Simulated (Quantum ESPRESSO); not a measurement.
# The valence band of MgSe as photoemission sees it, part 14 of 18

Wanted: projected DOS of MgSe, weighted into photoemission and X-ray emission spectra, at several levels of theory.

Quantum ESPRESSO 7.5; DFT, PBEsol, plane waves, ultrasoft GBRV pseudopotentials, scalar-relativistic (the session's first sound run).

So far. Step 6 (With spin–orbit coupling: self-consistent run): The run ends at a pressure of 0.06 GPa. Step 10 (Another volume: self-consistent run): The run ends at a pressure of 2.83 GPa.

The database entry behind the starting cell differs from later determinations by our own check (0.1 to 0.3 % short, probably kX units), so it need not match the best structure at ambient conditions.

### 15. Other settings: levels for the DOS

Level of this step: DFT, PBEsol, plane waves, ultrasoft GBRV pseudopotentials, scalar-relativistic; changed: diagonalization = "rmm-davidson", ecutrho = 160.0 (Quantum ESPRESSO).

The levels for the density of states are solved on the fixed potential, without another SCF cycle.

The input, nscf.in:

```
&control
  calculation = 'nscf'
  prefix = 'pes'
  outdir = './tmp'
  pseudo_dir = './pp'
  verbosity = 'high'
/
&system
  ibrav = 0
  nat = 2
  ntyp = 2
  ecutwfc = 40.0
  ecutrho = 160.0
  occupations = 'smearing'
  nbnd = 16
  smearing = 'fd'
  degauss = 0.00147
/
&electrons
  conv_thr = 1.2e-08
  mixing_beta = 0.5
  electron_maxstep = 120
  diagonalization = 'rmm-davidson'
  diago_full_acc = .true.
/
ATOMIC_SPECIES
Se 78.9710 se_pbesol_v1.uspp.F.UPF
Mg 24.3050 mg_pbesol_v1.4.uspp.F.UPF
CELL_PARAMETERS angstrom
 0.000000000 2.725500000 2.725500000
 2.725500000 0.000000000 2.725500000
 2.725500000 2.725500000 0.000000000
ATOMIC_POSITIONS crystal
Se 0.500000000 0.500000000 0.500000000
Mg 0.000000000 0.000000000 0.000000000
K_POINTS automatic
14 14 14 0 0 0
```

Started as:

```bash
> OMP_NUM_THREADS=1 mpirun -n 4 pw.x -nk 4 -in nscf.in > nscf.out
```

What it wrote:

```text
[banner, memory and clock lines left out]
Program PWSCF v.7.5 starts

          URL

     Atomic positions and unit cell read from directory:
     ./tmp/pes.save/

     Message from routine setup:
     using ibrav=0 with symmetry is DISCOURAGED, use correct ibrav instead

     G-vector sticks info

     bravais-lattice index     =            0
     lattice parameter (alat)  =       7.2838  a.u.
     unit-cell volume          =     273.2531 (a.u.)^3
     number of atoms/cell      =            2
     number of atomic types    =            2
     number of electrons       =        16.00
     number of Kohn-Sham states=           16
     kinetic-energy cutoff     =      40.0000  Ry
     charge density cutoff     =     160.0000  Ry
     Exchange-correlation= SLA  PW   PSX  PSC
                           (   1   4  10   8   0   0   0)

     celldm(1)=   7.283834  celldm(2)=   0.000000  celldm(3)=   0.000000
     celldm(4)=   0.000000  celldm(5)=   0.000000  celldm(6)=   0.000000

     crystal axes: (cart. coord. in units of alat)
               a(1) = (   0.000000   0.707107   0.707107 )
               a(2) = (   0.707107   0.000000   0.707107 )
               a(3) = (   0.707107   0.707107   0.000000 )

     reciprocal axes: (cart. coord. in units 2 pi/alat)
               b(1) = ( -0.707107  0.707107  0.707107 )
               b(2) = (  0.707107 -0.707107  0.707107 )
               b(3) = (  0.707107  0.707107 -0.707107 )

     PseudoPot. # 1 for Se read from file:
     ./pp/se_pbesol_v1.uspp.F.UPF
     Pseudo is Ultrasoft + core correction, Zval =  6.0
     Generated by new atomic code, or converted to UPF format
     Using radial grid of  877 points,  6 beta functions with:
                l(1) =   0
                l(2) =   0
                l(3) =   1
                l(4) =   1
                l(5) =   2
                l(6) =   2
     Q(r) pseudized with  8 coefficients,  rinner =    1.300   1.300   1.300
                                                       1.300   1.300

     PseudoPot. # 2 for Mg read from file:
     ./pp/mg_pbesol_v1.4.uspp.F.UPF
     Pseudo is Ultrasoft, Zval = 10.0
     Generated by new atomic code, or converted to UPF format
     Using radial grid of  821 points,  7 beta functions with:
                l(1) =   0
                l(2) =   0
                l(3) =   0
                l(4) =   1
                l(5) =   1
                l(6) =   2
                l(7) =   2
     Q(r) pseudized with  8 coefficients,  rinner =    1.200   1.200   1.200
                                                       1.200   1.200

     atomic species   valence    mass     pseudopotential
     Se                6.00    78.97100     Se( 1.00)
     Mg               10.00    24.30500     Mg( 1.00)

     48 Sym. Ops., with inversion, found

                                    s                        frac. trans.

      isym =  1     identity

 cryst.   s( 1) = (     1          0          0      )
                  (     0          1          0      )
                  (     0          0          1      )

 cart.    s( 1) = (  1.0000000 -0.0000000  0.0000000 )
                  ( -0.0000000  1.0000000  0.0000000 )
                  ( -0.0000000  0.0000000  1.0000000 )

      isym =  2     180 deg rotation - cart. axis [0,0,1]

 cryst.   s( 2) = (     0          1         -1      )
                  (     1          0         -1      )
                  (     0          0         -1      )

 cart.    s( 2) = ( -1.0000000  0.0000000  0.0000000 )
                  (  0.0000000 -1.0000000  0.0000000 )
                  (  0.0000000 -0.0000000  1.0000000 )

      isym =  3     180 deg rotation - cart. axis [0,1,0]

 cryst.   s( 3) = (     0         -1          1      )
                  (     0         -1          0      )
                  (     1         -1          0      )

 cart.    s( 3) = ( -1.0000000 -0.0000000 -0.0000000 )
                  (  0.0000000  1.0000000 -0.0000000 )
                  (  0.0000000  0.0000000 -1.0000000 )

      isym =  4     180 deg rotation - cart. axis [1,0,0]

 cryst.   s( 4) = (    -1          0          0      )
                  (    -1          0          1      )
                  (    -1          1          0      )

 cart.    s( 4) = (  1.0000000  0.0000000 -0.0000000 )
                  ( -0.0000000 -1.0000000 -0.0000000 )
                  ( -0.0000000 -0.0000000 -1.0000000 )

      isym =  5     180 deg rotation - cart. axis [1,1,0]

 cryst.   s( 5) = (    -1          0          1      )
[...]
cart.    s( 5) = ( -0.0000000  1.0000000 -0.0000000 )
[...]
isym =  6     180 deg rotation - cart. axis [1,-1,0]

 cryst.   s( 6) = (     0         -1          0      )
[...]
cart.    s( 6) = (  0.0000000 -1.0000000 -0.0000000 )
[...]
isym =  7      90 deg rotation - cart. axis [0,0,-1]

 cryst.   s( 7) = (     0          1          0      )
[...]
cart.    s( 7) = (  0.0000000  1.0000000  0.0000000 )
[...]
isym =  8      90 deg rotation - cart. axis [0,0,1]

 cryst.   s( 8) = (     1          0         -1      )
[...]
cart.    s( 8) = ( -0.0000000 -1.0000000  0.0000000 )
[...]
isym =  9     180 deg rotation - cart. axis [1,0,1]

 cryst.   s( 9) = (    -1          1          0      )
[...]
cart.    s( 9) = (  0.0000000  0.0000000  1.0000000 )
[...]
isym = 10     180 deg rotation - cart. axis [-1,0,1]

 cryst.   s(10) = (     0          0         -1      )
[...]
cart.    s(10) = ( -0.0000000  0.0000000 -1.0000000 )
[...]
isym = 11      90 deg rotation - cart. axis [0,1,0]

 cryst.   s(11) = (     0          0          1      )
[...]
cart.    s(11) = ( -0.0000000 -0.0000000  1.0000000 )
[...]
isym = 12      90 deg rotation - cart. axis [0,-1,0]

 cryst.   s(12) = (     1         -1          0      )
[...]
cart.    s(12) = (  0.0000000 -0.0000000 -1.0000000 )
[...]
isym = 13     180 deg rotation - cart. axis [0,1,1]

 cryst.   s(13) = (     1          0          0      )
[...]
cart.    s(13) = ( -1.0000000  0.0000000 -0.0000000 )
[...]
isym = 14     180 deg rotation - cart. axis [0,1,-1]

 cryst.   s(14) = (    -1          0          0      )
[...]
cart.    s(14) = ( -1.0000000 -0.0000000  0.0000000 )
[...]
isym = 15      90 deg rotation - cart. axis [-1,0,0]

[...]
9.7639  13.1381  13.7116  13.7116  14.9940  14.9940  16.7310  18.7888

     occupation numbers
     1.0000   1.0000   1.0000   1.0000   1.0000   1.0000   1.0000   1.0000
     0.0000   0.0000   0.0000   0.0000   0.0000   0.0000   0.0000   0.0000

          k = 0.1515 0.1515-0.1515 (  1167 PWs)   bands (ev):

   -68.8492 -35.8060 -35.8048 -35.8048  -6.4709   3.5788   5.8721   5.8721
    10.1254  13.4043  13.4043  13.4718  15.2798  15.2798  16.2623  20.5281

     occupation numbers
     1.0000   1.0000   1.0000   1.0000   1.0000   1.0000   1.0000   1.0000
     0.0000   0.0000   0.0000   0.0000   0.0000   0.0000   0.0000   0.0000

          k = 0.2020 0.2020-0.2020 (  1164 PWs)   bands (ev):

[...]
occupation numbers
[...]
k = 0.2525 0.2525-0.2525 (  1161 PWs)   bands (ev):

[...]
occupation numbers
[...]
k = 0.3030 0.3030-0.3030 (  1170 PWs)   bands (ev):

[...]
occupation numbers
[...]
k =-0.3536-0.3536 0.3536 (  1170 PWs)   bands (ev):

[...]
occupation numbers
[...]
k = 0.1010-0.0000 0.0000 (  1199 PWs)   bands (ev):

[...]
occupation numbers
[...]
k = 0.1515 0.0505-0.0505 (  1181 PWs)   bands (ev):

[...]
occupation numbers
[...]
k = 0.2020 0.1010-0.1010 (  1172 PWs)   bands (ev):

[...]
occupation numbers
[...]
k = 0.2525 0.1515-0.1515 (  1173 PWs)   bands (ev):

[...]
occupation numbers
[...]
k = 0.3030 0.2020-0.2020 (  1164 PWs)   bands (ev):

[...]
occupation numbers
[...]
k = 0.3536 0.2525-0.2525 (  1163 PWs)   bands (ev):

[...]
occupation numbers
[...]
k =-0.3030-0.4041 0.4041 (  1172 PWs)   bands (ev):

[...]
occupation numbers
[...]
k =-0.2525-0.3536 0.3536 (  1170 PWs)   bands (ev):

[...]
occupation numbers
[...]
k =-0.2020-0.3030 0.3030 (  1168 PWs)   bands (ev):

[...]
k =-0.1515-0.2525 0.2525 (  1172 PWs)   bands (ev):

[...]
k =-0.1010-0.2020 0.2020 (  1174 PWs)   bands (ev):

[...]
k =-0.0505-0.1515 0.1515 (  1170 PWs)   bands (ev):

[...]
k = 0.0000-0.1010 0.1010 (  1185 PWs)   bands (ev):

[...]
k = 0.2020-0.0000 0.0000 (  1179 PWs)   bands (ev):

[...]
k = 0.2525 0.0505-0.0505 (  1170 PWs)   bands (ev):

[...]
k = 0.3030 0.1010-0.1010 (  1170 PWs)   bands (ev):

[...]
k = 0.3536 0.1515-0.1515 (  1167 PWs)   bands (ev):

[...]
k = 0.4041 0.2020-0.2020 (  1167 PWs)   bands (ev):

[...]
k =-0.2525-0.4546 0.4546 (  1165 PWs)   bands (ev):

[...]
k =-0.2020-0.4041 0.4041 (  1164 PWs)   bands (ev):

[...]
k =-0.1515-0.3536 0.3536 (  1168 PWs)   bands (ev):

[...]
k =-0.1010-0.3030 0.3030 (  1161 PWs)   bands (ev):

[...]
k =-0.0505-0.2525 0.2525 (  1173 PWs)   bands (ev):

[...]
k =-0.0000-0.2020 0.2020 (  1167 PWs)   bands (ev):

[...]
k = 0.3030-0.0000 0.0000 (  1178 PWs)   bands (ev):

[...]
k = 0.3536 0.0505-0.0505 (  1172 PWs)   bands (ev):

[...]
k =-0.2020-0.5051 0.5051 (  1164 PWs)   bands (ev):

[...]
k =-0.1515-0.4546 0.4546 (  1167 PWs)   bands (ev):

[...]
k =-0.1010-0.4041 0.4041 (  1164 PWs)   bands (ev):

[...]
k = 0.4041-0.0000 0.0000 (  1182 PWs)   bands (ev):

[...]
k = 0.0000-0.4041 0.4041 (  1167 PWs)   bands (ev):

[...]
k = 0.5556 0.0505-0.0505 (  1172 PWs)   bands (ev):

[...]
k = 0.0000-0.5051 0.5051 (  1154 PWs)   bands (ev):

[...]
k = 0.6061-0.0000 0.0000 (  1170 PWs)   bands (ev):

[...]
k =-0.7071 0.0000 0.0000 (  1162 PWs)   bands (ev):

[...]
k = 0.2020 0.1010 0.0000 (  1176 PWs)   bands (ev):

[...]
k = 0.2525 0.1515-0.0505 (  1176 PWs)   bands (ev):

[...]
k = 0.3030 0.2020-0.1010 (  1167 PWs)   bands (ev):

[...]
k = 0.3536 0.2525-0.1515 (  1160 PWs)   bands (ev):

[...]
k = 0.3030 0.1010 0.0000 (  1168 PWs)   bands (ev):

[...]
k = 0.3536 0.1515-0.0505 (  1170 PWs)   bands (ev):

[...]
k = 0.4041 0.2020-0.1010 (  1168 PWs)   bands (ev):

[...]
k = 0.4041 0.1010-0.0000 (  1168 PWs)   bands (ev):

[...]
k = 0.4546 0.1515-0.0505 (  1168 PWs)   bands (ev):

[...]
k = 0.5051 0.1010 0.0000 (  1166 PWs)   bands (ev):

[...]
k = 0.0000-0.4041 0.5051 (  1162 PWs)   bands (ev):

[...]
k = 0.0000-0.5051 0.6061 (  1161 PWs)   bands (ev):

[...]
k =-0.7071 0.1010 0.0000 (  1166 PWs)   bands (ev):

[...]
k = 0.4041 0.2020 0.0000 (  1169 PWs)   bands (ev):

[...]
k =-0.1515-0.4546 0.6566 (  1169 PWs)   bands (ev):

[...]
k =-0.1010-0.4041 0.6061 (  1170 PWs)   bands (ev):

[...]
k =-0.0505-0.3536 0.5556 (  1171 PWs)   bands (ev):

[...]
k =-0.0000-0.3030 0.5051 (  1168 PWs)   bands (ev):

[...]
occupation numbers
[...]
k =-0.1010-0.5051 0.7071 (  1169 PWs)   bands (ev):

[...]
occupation numbers
[...]
k =-0.0505-0.4546 0.6566 (  1163 PWs)   bands (ev):

[...]
occupation numbers
[...]
k = 0.0000-0.4041 0.6061 (  1168 PWs)   bands (ev):

[...]
occupation numbers
[...]
k =-0.7071 0.2020-0.0000 (  1172 PWs)   bands (ev):

[...]
occupation numbers
[...]
k =-0.1010-0.4041 0.7071 (  1167 PWs)   bands (ev):

[...]
occupation numbers
[...]
k =-0.0505-0.3536 0.6566 (  1166 PWs)   bands (ev):

   -68.8490 -35.8070 -35.8068 -35.8059  -5.3771   2.5434   2.8713   3.8112
    10.6448  12.7003  13.7623  13.9674  18.4028  19.0932  21.4213  22.7138

     occupation numbers
     1.0000   1.0000   1.0000   1.0000   1.0000   1.0000   1.0000   1.0000
     0.0000   0.0000   0.0000   0.0000   0.0000   0.0000   0.0000   0.0000

          k =-0.7071 0.3030-0.0000 (  1160 PWs)   bands (ev):

   -68.8490 -35.8071 -35.8067 -35.8060  -5.3595   2.5323   3.0406   3.5841
    10.4135  12.8123  13.3473  14.4346  18.9378  19.4788  20.8666  22.5393

     occupation numbers
     1.0000   1.0000   1.0000   1.0000   1.0000   1.0000   1.0000   1.0000
     0.0000   0.0000   0.0000   0.0000   0.0000   0.0000   0.0000   0.0000

     the Fermi energy is     7.1778 ev
     (compare with:     7.1340 eV, computed in scf)

     XML data file, pseudopotentials, collected wavefunctions

                                        0.00s GPU  (    1662 calls)
```

The job ended after 10 s (4 MPI ranks of Arm Neoverse V2, shared host; 40 s of CPU time).

The run finished with changed settings (diagonalization = "rmm-davidson" and ecutrho = 160.0); it serves as a test.

(Part 14 of 18 ends here.)

[Logs are printed without paths, hosts, clocks, repeated set-up lines and the standing remarks that a program may print on its own settings, such as how far it seeks lower states.]

[Hosts, paths, dates, database ids (printed as entryN), source tags and the programs' standing remarks are cut or masked in the printed files.]

[Maps of the electrostatic potential energy from the unnamed code leave out the sawtooth potential of an applied field or a dipole correction, so their vacuum need not be flat; work functions include it.]

[Peak lists hold at most the 14 tallest peaks of each spectrum; further lines can be left out.]
